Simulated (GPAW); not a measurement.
# B K edge of Be2B (Fm-3m): cell size and cost

How large a supercell does the B K edge of Be2B (Fm-3m) need, and what does it cost? The absorber has 8 Be at 2.02 Å (cubic, site symmetry m-3m).

The runs were made apart and are set side by side; the one with the holes farthest apart serves as the reference. All curves get a further Gaussian of 1.5 eV full width, so that line shapes and meshes matter less.

### Step 1. Cost and result by level

| run | hole distance (Å) | k mesh | core time | raw zero (eV) | zero less the added terms (eV) | r.m.s. from the reference after the best shift (%) |
| --- | --- | --- | --- | --- | --- | --- |
| GPAW LDA, 18 atoms | 5.7 | 6×7×7 | 16 min | 189.1 | 183.5 | 7 |
| GPAW LDA, 24 atoms | 6.6 | 6×6×6 | 7.1 min | 189.0 | 183.5 | - |

Times are from shared hosts. The zero: total-energy differences, less 5.6 eV, the free-atom term for the hole's spin; LDA puts this hole about 2 eV below PBE, itself good to a few eV.

| E (eV) | GPAW LDA, 18 atoms | GPAW LDA, 24 atoms |
| --- | --- | --- |
| -2.00 | 0.00 | 0.00 |
| -1.25 | 0.05 | 0.05 |
| -0.50 | 0.27 | 0.23 |
| 0.25 | 0.56 | 0.49 |
| 1.00 | 0.59 | 0.54 |
| 1.75 | 0.39 | 0.36 |
| 2.50 | 0.17 | 0.16 |
| 3.25 | 0.08 | 0.09 |
| 4.00 | 0.22 | 0.23 |
| 4.75 | 0.58 | 0.59 |
| 5.50 | 0.97 | 1.02 |
| 6.25 | 1.11 | 1.22 |
| 7.00 | 1.11 | 1.21 |
| 7.75 | 1.26 | 1.26 |
| 8.50 | 1.53 | 1.37 |
| 9.25 | 1.80 | 1.59 |
| 10.00 | 1.92 | 1.85 |
| 10.75 | 1.89 | 1.98 |
| 11.50 | 1.84 | 2.01 |
| 12.25 | 1.80 | 1.95 |
| 13.00 | 1.69 | 1.75 |
| 13.75 | 1.50 | 1.47 |
| 14.50 | 1.25 | 1.19 |
| 15.25 | 0.99 | 0.95 |
| 16.00 | 0.76 | 0.76 |
| 16.75 | 0.61 | 0.63 |
| 17.50 | 0.53 | 0.54 |
| 18.25 | 0.50 | 0.48 |
| 19.00 | 0.48 | 0.46 |
| 19.75 | 0.44 | 0.43 |
| 20.50 | 0.38 | 0.39 |
| 21.25 | 0.34 | 0.35 |
| 22.00 | 0.35 | 0.37 |
| 22.75 | 0.42 | 0.43 |
| 23.50 | 0.50 | 0.51 |
| 24.25 | 0.56 | 0.56 |
| 25.00 | 0.57 | 0.57 |
| 25.75 | 0.54 | 0.54 |
| 26.50 | 0.48 | 0.49 |
| 27.25 | 0.42 | 0.43 |
| 28.00 | 0.36 | 0.37 |
| 28.75 | 0.33 | 0.33 |
| 29.50 | 0.33 | 0.32 |

### Step 2. Reading

The smallest cell differs from the reference by 7 % r.m.s. after a shift of 0.0 eV, so it already gives the shape. Its highest intensity below 16 eV lies at 10.2 eV against 11.4 eV. Whether the reference itself is converged wasn't tested.

 Lifetime broadening is put in by hand, and intensities beyond about 20 eV depend on it. Some cells keep the holes under 6.5 Å apart, so shapes are probably not fully converged. The structures are entries of the Crystallography Open Database, used as given.

Wall times in the study that this comes from, which may hold more runs than are used here (GPAW, LDA, Be2B, cutoff 500 eV), on shared hosts:

| run | atoms | k-mesh | spectrum's k-mesh | empty bands | core hole | hardware | wall time |
| --- | --- | --- | --- | --- | --- | --- | --- |
| SCF | 3 | 9×9×9 | – | – | – | 4 MPI ranks of Arm Neoverse V1 | 3.9 s |
| SCF | 24 | 5×5×5 | – | – | – | 4 MPI ranks of Arm Neoverse V1 | 19 s |
| core-level spectrum | 24 | 5×5×5 | 6×6×6 | 124 | XCH | 4 MPI ranks of Arm Neoverse V1 | 1.8 min |
| SCF | 3 | 9×9×9 | – | – | – | 4 MPI ranks of Arm Neoverse V2 | 3.2 s |
| SCF | 18 | 5×5×5 | – | – | – | 4 MPI ranks of Arm Neoverse V2 | 23 s |
| core-level spectrum | 18 | 5×5×5 | 6×7×7 | 94 | XCH | 4 MPI ranks of Arm Neoverse V2 | 3.9 min |

[Hosts, paths, dates, database ids (printed as entryN), source tags and the programs' standing remarks are cut or masked in the printed files.]
